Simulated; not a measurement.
# Charge state 0 of Pb_Al in AlN (P6_3mc), part 2 of 2

How does the lattice of AlN (P6_3mc) respond to Pb_Al at charge 0, and which states lie at the filling edge? The model is a cell of 72 host atoms with 1 Al taken out and 1 Pb put in.

Plane-wave PAW DFT, r2SCAN; relaxation and single points of a defect supercell.

So far: The starting structure; Relaxing the atoms, r2SCAN.

**3. Single point on the relaxed structure**

Level of this step: plane-wave PAW DFT, r2SCAN; single point of a neutral defect supercell on the structure relaxed with r2SCAN; PAW set soft_1.

The relaxed structure is kept and the sampling changed to a 2×2×2 shifted mesh. This run also reports how far each state near the gap is spread, and the spin density at the nuclei.

The sampling is now a 2×2×2 shifted mesh.

q0_M1.point/input.yaml

```yaml
crystal:
  checkpoint: "../q0_M1.relax.run"
  host: checkpoint
basis:
  ecutwfc: 500
  xc_grid: 2
hamiltonian:
  xc: r2scan
  pseudopotentials: { kind: paw, paw: { folder: soft_1 } }
kpoints:
  mp_grid: { grid: [2, 2, 2], shift: [0.5, 0.5, 0.5] }
magnetization:
  spin_polarized: true
  initial_magnetization: 1
  spin_locking: { lock_magnetization: hard }
scf:
  occupations: { method: fermi_dirac, width: 0.01 }
  max_iter: 60
output:
  forces: true
  eigenvalues: true
  charged_corrections:
    epsilon: [4.49, 4.49, 4.72]
    static_epsilon: [8.15, 8.15, 9.65]
    defect_position: [0.444444, 0.555556, 0.499602]
  eigenstates: { localisation: true }
  populations: true
  efg: {}
  band_densities: [{ bands: [v1, v1] }, { bands: [c1, c1] }]
  write_density: true
  write_potential: true
  volumetric_format: npy
  elf: true
checkpoint:
  read: "../q0_M1.relax.run"
  write: "../q0_M1.point.run"
  compress: false
  write_wavefunctions: false
  write_every: 100000
```

The run is started by

```
$ dft run input.yaml --threads 4 --pin off --max-ram 7536MiB --backend cpu --events-out ev --progress --plain --runs-dir out
```

Numbers of over 12 decimals in the logs are rounded to 6 here.

The program printed:

```text
[...]
crystal.checkpoint: the structure is that of <dir>, a `relax` run, at its step 8: its result, under r2scan at a charge of 0 e; 72 atoms read, 0 with a starting moment; crystal.structure_sha256 for this input is
Pb: output.efg is read without spin–orbit coupling, which moves field gradients at and beside such atoms by some per cent and up to a factor of two; PAW files take it under magnetization.noncollinear and magnetization.spin_orbit
[...]
Crystal: 72 atoms, lattice volume = 748.907 Å³
Basis set: ecut = 500 eV, 18913 PW (Γ), exchange–correlation on 144×144×150 points (8 copies of the dense FFT grid, shifted against one another)
Bands: 222, of which v1, the nominal top of the filled ones, is band 150 counted from 1 (149 counted from 0)
Symmetry: 1 space group operations
[...]
k-points: 4 of 8 (time reversal used)
[...]
Stability of the state it starts from, as read at its close in the collinear treatment: not read, because the mixer in use, unlike msr1, does not test its closes by its own steps (another_mixer); its run was given moments
Starting moments: Σ|m| = 1 μB on 72 of 72 sites; this step starts from the density that it was given
[...]
SCF iter   9: F=-44800.607179 eV  HF=-44800.607179 eV  |F-HF|=8.95e-10  |Δ(HF+E_count)|=   2.35e-8  Δρ=7.75e-7 (↑7.75e-7 ↓7.57e-7)  dr2=1.38e-8  dr2_τ=1.11e-10  dr2_m=1.18e-10  M=1.000 μB ∫|m|=1.265 μB  ethr=2.87e-11  ⟨swp⟩=8.2  Hψ=9152  notcnv=0
SCF 1 converged in 9 iterations: F = -44800.607179 eV  dr2 = 1.38e-8
[...]
this state was not tested for a lower state beside it, because the mixer in use, unlike msr1, does not test its closes by its own steps (another_mixer; see scf.mixing.algorithm and scf.lower_state_search)
SCF converged after 9 iterations
Magnetization: 1.0000 μB (150.0000 up, 149.0000 down)
Absolute magnetization: 1.2088 μB (∫|ρ↑−ρ↓|, with the PAW one-centre terms)
[...]
Per-site moments (μB) at R_I (Å): [(0.000115438, 0.773932), (-0.000346294, 0.762700), (-0.000688158, 0.778671), [... 69 left out ...]
Free energy (F): -44800.607179 eV
[...]
Internal energy: -44800.607179 eV  (E = F + TS)
E sigma→0 (E₀):  -44800.607179 eV
Fermi energy:    10.375078 (↑ 11.330020, ↓ 8.954895) eV
[...]
--- Forces (eV/Å), atoms counted from 1 ---
  atom   1  Al     0.01974318    -0.02107474    -0.02529696
  atom   2  Al    -0.06714530     0.00792508    -0.03838286
  [... 7 atoms left out ...]
  atom  10  Al    -0.01843198     0.00696242    -0.02744748
  atom  11  N      0.05214491     0.06113747     0.00354946
  [... 14 atoms left out ...]
  atom  26  Al    -0.01809515     0.01181630    -0.02448304
  [... 7 atoms left out ...]
  atom  34  Pb    -0.00277375     0.00148608    -0.00968961
  atom  35  N      0.05156165    -0.03223749     0.03578227
  atom  36  N     -0.04569040     0.02405598     0.01960541
  [... 3 atoms left out ...]
  atom  40  N     -0.03028199     0.02255179     0.03986306
  [... 2 atoms left out ...]
  atom  43  N     -0.02873271    -0.07298911     0.00738141
  [... 14 atoms left out ...]
  atom  58  Al    -0.01854363     0.01046101    -0.02414779
  [... 14 atoms left out ...]
  max |Σ_I F_I| component: 4.05e-3 eV/Å
--- PAW observables at the nuclei: V_zz in 10²¹ V/m², potentials from the cell's mean, atoms counted from 1 ---
  [... 2 lines on atoms farther from the defect left out ...]
  atom   2  Al V_zz =    +0.942049   η = 0.9042   by run symmetry: allowed
            electrostatic potential = -1231.571624 V   contact ρ = 10108.327425 e/Å³   contact ρ_s (e/Å³): all electrons -0.027044, valence -0.026272
  [... 14 lines on atoms farther from the defect left out ...]
  atom  10  Al V_zz =    +0.958741   η = 0.7792   by run symmetry: allowed
[...]
atom  11  N  V_zz =    +2.597444   η = 0.0695   by run symmetry: allowed
[...]
atom  26  Al V_zz =    +0.950196   η = 0.7088   by run symmetry: allowed
[...]
atom  34  Pb V_zz =    +9.113752   η = 0.0395   by run symmetry: allowed
[...]
atom  35  N  V_zz =    +2.607518   η = 0.0613   by run symmetry: allowed
[...]
atom  36  N  V_zz =    -0.037795   η = 0.6334   by run symmetry: allowed
[...]
atom  40  N  V_zz =    +1.880842   η = 0.0238   by run symmetry: allowed
[...]
atom  43  N  V_zz =    +2.596120   η = 0.0693   by run symmetry: allowed
[...]
atom  58  Al V_zz =    +0.950806   η = 0.7067   by run symmetry: allowed
[...]
--- Band table (eV; the first three rows and the last of 8) ---
[...]
[... further k-points left out ...]
--- Löwdin populations: 72 sites ---
  site symbol       q [e]    m [muB]
     0     Al      1.8600     0.0005
     1     Al      1.8720    -0.0015
  [... 7 atoms left out ...]
     9     Al      1.8725    -0.0017
    10      N      6.0139     0.1737
  [... 14 atoms left out ...]
    25     Al      1.8714    -0.0014
  [... 7 atoms left out ...]
    33     Pb     12.9351     0.1950
    34      N      6.0145     0.1584
    35      N      6.0610    -0.0031
  [... 3 atoms left out ...]
    39      N      6.0210     0.2309
  [... 2 atoms left out ...]
    42      N      6.0139     0.1742
  [... 14 atoms left out ...]
    57     Al      1.8715    -0.0014
  [... 14 atoms left out ...]
  spilling = 0.008318 (of n_electrons = 299.000000)
--- Band densities, each state counted as filled ---
  window                                       electrons  max residual (eV)  cut levels
  bands: [v1, v1]                    1.000000 + 1.000000             4.0e-4           0
  bands: [c1, c1]                    1.000000 + 1.000000             2.3e-4           0
```

It took 3.7 min on 4 threads of Arm Neoverse V1, shared host; peak memory 4.7 GiB; 14 min of CPU time.

Under r2SCAN at a 2×2×2 shifted mesh the largest force component on this structure is 0.07 eV/Å.

From eigenstates.tsv, first k-point; energies on the run's zero. The participation number counts the atoms that a state is spread over, of 72; bands count from 0.

| spin | band | energy (eV) | occupation | participation | largest share on | share |
| --- | --- | --- | --- | --- | --- | --- |
| down | 143 | 6.780 | 1.00 | 28.5 | N43 | 0.10 |
| down | 144 | 6.792 | 1.00 | 34.3 | N11 | 0.08 |
| down | 145 | 6.882 | 1.00 | 38.9 | N60 | 0.04 |
| down | 146 | 6.967 | 1.00 | 38.1 | N4 | 0.06 |
| down | 147 | 7.040 | 1.00 | 16.0 | N35 | 0.16 |
| down | 148 | 7.191 | 1.00 | 17.3 | N40 | 0.18 |
| down | 149 | 10.828 | 0.00 | 7.4 | Pb34 | 0.23 |
| down | 150 | 12.866 | 0.00 | 23.8 | Pb34 | 0.14 |
| down | 151 | 13.032 | 0.00 | 25.4 | Pb34 | 0.14 |
| down | 152 | 13.263 | 0.00 | 62.8 | Pb34 | 0.04 |
| down | 153 | 13.340 | 0.00 | 64.7 | Al1 | 0.03 |
| up | 144 | 6.724 | 1.00 | 38.1 | N51 | 0.05 |
| up | 145 | 6.868 | 1.00 | 38.0 | N28 | 0.05 |
| up | 146 | 6.904 | 1.00 | 34.8 | N35 | 0.07 |
| up | 147 | 6.920 | 1.00 | 38.8 | N4 | 0.05 |
| up | 148 | 7.051 | 1.00 | 35.8 | N40 | 0.07 |
| up | 149 | 10.037 | 1.00 | 7.1 | Pb34 | 0.23 |
| up | 150 | 12.678 | 0.00 | 17.7 | Pb34 | 0.18 |
| up | 151 | 12.848 | 0.00 | 16.5 | Pb34 | 0.19 |
| up | 152 | 13.224 | 0.00 | 60.5 | Pb34 | 0.04 |
| up | 153 | 13.316 | 0.00 | 65.8 | Al1 | 0.03 |
| up | 154 | 13.465 | 0.00 | 65.3 | Al22 | 0.03 |

Under r2SCAN at the first k-point of a 2×2×2 shifted mesh, the highest filled state is spin up, spread over 7 of 72 atoms, and the lowest empty one, 0.79 eV above it, is spin down, spread over 7 of 72 atoms.

Löwdin populations of the atoms near the centre, and their excess over far atoms of the same element, which can also hold differences between inequivalent host sites (the log counts sites from 0):

| atom | distance from the centre (Å) | electrons | excess |
| --- | --- | --- | --- |
| Pb34 | 0.06 | 12.935 | - |
| N35 | 2.16 | 6.014 | -0.059 |
| N11 | 2.19 | 6.014 | -0.059 |
| N43 | 2.19 | 6.014 | -0.059 |
| N40 | 2.34 | 6.021 | -0.052 |
| N36 | 3.08 | 6.061 | -0.012 |
| Al26 | 3.14 | 1.871 | 0.011 |
| Al2 | 3.14 | 1.872 | 0.011 |

The largest moments in the atoms' spheres: N40 0.18, N43 0.14, N11 0.14, N35 0.13, Pb34 0.09, N51 0.01 μB.

Contact couplings A = (2/3) μ0 ge μB gN μN ρs / (2S h), for each element's most abundant magnetic isotope:

| atom | isotope | distance from the centre (Å) | contact spin density (e/Å³) | A (MHz) |
| --- | --- | --- | --- | --- |
| Pb34 | 207Pb | 0.06 | 191 | 26861.9 |
| N40 | 14N | 2.34 | 1.10 | 52.6 |
| N43 | 14N | 2.19 | 0.827 | 39.6 |
| N11 | 14N | 2.19 | 0.826 | 39.6 |
| N35 | 14N | 2.16 | 0.791 | 37.9 |
| Al37 | 27Al | 3.18 | -0.0557 | -9.6 |
| Al45 | 27Al | 3.18 | -0.0554 | -9.6 |
| Al13 | 27Al | 3.18 | -0.0554 | -9.6 |
| Al42 | 27Al | 3.15 | -0.0333 | -5.8 |
| Al10 | 27Al | 3.15 | -0.0333 | -5.7 |

Spin density in the ac plane at fractional y = 0.556, through the centre, with atoms of Al and N and Pb within 0.45 Å of it.

Ten even steps from '_' (-0.15 e/Å³) to '@' (0.35 e/Å³), each cell a mean:
```
::::::::::::::::::::::::::::::::::::::::::::::::::::
::::::::::::::::::::::----::::::::::::::::::::::::::
::::::::::::::::::::--------::::::::::::::::::::::::
::::::::::::::::::------------::::::::::::::::::::::
::::::::::::::::::----++==----::::::::::::::::::::::
::::::::::::::::::::--**++--::::::::::::::::::::::::
::::::::::::::::::--==@@##--::::::::::::::::::::::::
::::::::::::::::::--==%%**--::::::::::::::::::::::::
::::::::::::::::::::::----::::::::::::::::::::::::::
::::::::::::::------------------::::::::::::::::::::
::::::::::::::----==--::::------::::::::::::::::::::
::::::::::::::::----::____------::::::::::::::::::::
::::::::::::::::::----..::----::::::::::::::::::::::
::::::::::::::::::::--------::::--::::::::::::::::::
::::::::::::::::::::--------::::::::::::::::::::::::
::::::::::::::::::::::--::::::::::::::::::::::::::::
::::::::::::::::::::::::::::::::::::::::::::::::::::
::::::::::::::::::::::::::::::::::::::::::::::::::::
::::::--::::::::::::::::::::::::::::::::--::::::::::
::::::::::::::::::::::::::::::::::::::::::::::::::::
::::::::::::::::::::::::::::::::::::::::::::::::::::
::::::::::::::::::::::::::::::::::::::::::::::::::::
::::::::::::::::::::::::::::::::::::::::::::::::::::
::::::::::::::::::::::::::::::::::::::::::::::::::::
```
Columns run along a (9.3 Å), rows up along c (10.0 Å). Atoms in or near the plane, at fractional coordinates: Al at (0.11, 0.50), N at (0.11, 0.19), Al at (0.11, 0.00), N at (0.11, 0.69), Pb at (0.44, 0.50), N at (0.45, 0.19), Al at (0.44, 0.00), N at (0.45, 0.73), Al at (0.78, 0.50), N at (0.78, 0.19), Al at (0.78, 0.00), N at (0.78, 0.69).

Electrostatic potential energy in the ac plane at fractional y = 0.556, through the centre, with atoms of Al and N and Pb within 0.45 Å of it. With pseudopotentials it is smooth inside the atoms' cores, unlike the true potential.

Ten even steps from '0' (-34 eV) to '9' (11 eV), each cell a mean:
```
76896799977986799867986899
97666899986667899986667999
99889999998889999998889999
99999999999999999999999999
99999987898679987899999888
89768877883015877888689877
86103888882005888872027877
95002899997458999971017989
98436999999889999995359999
98778999985346899997778999
86776799840001699976766899
77997699720210489868996899
76896799830101599867986899
87666899973125899986667999
99889999998788999999889999
99999999999999999999999999
99999988899999988999999888
89778977898779877898789877
85104877884015877873027877
94003898982005988971006999
97437999997448999995358999
98778999998778999997778999
86776799976766899976766899
77997699967996799868996899
```
Columns run along a (9.3 Å; values clipped at the 3rd and 97th percentile), rows up along c (10.0 Å). Atoms in or near the plane, at fractional coordinates: Al at (0.11, 0.50), N at (0.11, 0.19), Al at (0.11, 0.00), N at (0.11, 0.69), Pb at (0.44, 0.50), N at (0.45, 0.19), Al at (0.44, 0.00), N at (0.45, 0.73), Al at (0.78, 0.50), N at (0.78, 0.19), Al at (0.78, 0.00), N at (0.78, 0.69).

Valence density in the ac plane at fractional y = 0.556, through the centre, with atoms of Al and N and Pb within 0.45 Å of it. It is the smooth field of the valence electrons, not physical close to the nuclei.

Ten steps, logarithmic in the rise over the least value, from '0' (0.1 e/Å³) to '9' (7.5 e/Å³), each cell a mean:
```
32001344331002344331012344
32112334331112334321113344
21111222221111222221112233
11111111122332211111111122
12232211235654311122322111
34555321347876421245654211
46787432357886422357875322
46887521235665311357875322
35676321123443211246764211
23444210135654210134443100
11222111357887421112221111
21001222368998532210002233
32001333358997433321012344
32112333345765333332113344
21111222222332222221112233
11111111111111111111111122
12222111112222111122222111
34554321235554311235554211
46776422347876422357875322
46887421257886422357876322
35776321235765311246764211
23444210123443210134543101
12222211112222111122222111
21001233321001233320002233
```
Columns run along a (9.3 Å), rows up along c (10.0 Å). Atoms in or near the plane, at fractional coordinates: Al at (0.11, 0.50), N at (0.11, 0.19), Al at (0.11, 0.00), N at (0.11, 0.69), Pb at (0.44, 0.50), N at (0.45, 0.19), Al at (0.44, 0.00), N at (0.45, 0.73), Al at (0.78, 0.50), N at (0.78, 0.19), Al at (0.78, 0.00), N at (0.78, 0.69).

From the caveats of place-levels on the r2SCAN run of this state at a 2×2×2 shifted mesh, each cut to its opening words:

- charge 0 (1 μB): its displacements don't fall off away from the defect: farther atoms stand 0.022 Å off the host's places
- charge 0 (1 μB): flagged: stability check not made

**4. What came out**

```
charge                                                                 : 0
total moment                                                           : 1.00 μB, locked in the input
energy gained in the first finished relaxation of this state as set up : 7.25 eV, from the randomly displaced start
largest displacement from the ideal sites                              : 0.44 Å
neighbours of Pb34                                                     : N 2.19, N 2.20, N 2.20, N 2.28, Al 3.13, Al 3.13, N 3.13, Al 3.13, Al 3.13, Al 3.14, Al 3.15, Al 3.15, Al 3.16, Al 3.16 Å
move of Pb34 off its site                                              : 0.05 Å
highest filled state at the first k-point                              : spin up, spread over 7 of 72 atoms
lowest empty state at the first k-point                                : 0.79 eV above it, spin down, spread over 7 of 72 atoms
largest moment in an atom's sphere                                     : 0.18 μB on N40
largest contact hyperfine coupling                                     : 26862 MHz (207Pb, Pb34)
```

In words: At charge 0 the cell relaxes by 7.25 eV from its start (a figure that depends in part on that start) in its first finished relaxation; after the last one (r2SCAN) atoms stand up to 0.44 Å from the ideal sites; at the first k-point the highest filled state is spread over 7 of 72 atoms and the lowest empty one lies 0.79 eV above it. place-levels (r2SCAN) holds charge 0 at 1 μB, and puts (+1/0) at 2.85 eV and (0/−1) at 3.13 eV above the valence top, with a gap of 4.88 eV. The energy fell by 7.254 eV from the randomly displaced start; against the sites as typed, N40 ends farthest off, by 0.44 Å, once the mean shift is taken out. Keep in mind: r2SCAN makes the gap too small and tends to spread out bound carriers; spin–orbit coupling, which can matter with heavy atoms, is left out.

[Logs are printed without paths, hosts, clocks, repeated set-up lines and the standing remarks that a program may print on its own settings, such as how far it seeks lower states.]

[Hosts, paths, dates, database ids (printed as entryN), source tags and the programs' standing remarks are cut or masked in the printed files.]

[A defect's name tells the site on which it was built; relaxed atoms can leave that site.]

[For some hosts the program warned that the k-mesh of the response run may be too coarse for force constants and the static dielectric constant; such warnings are not shown here.]
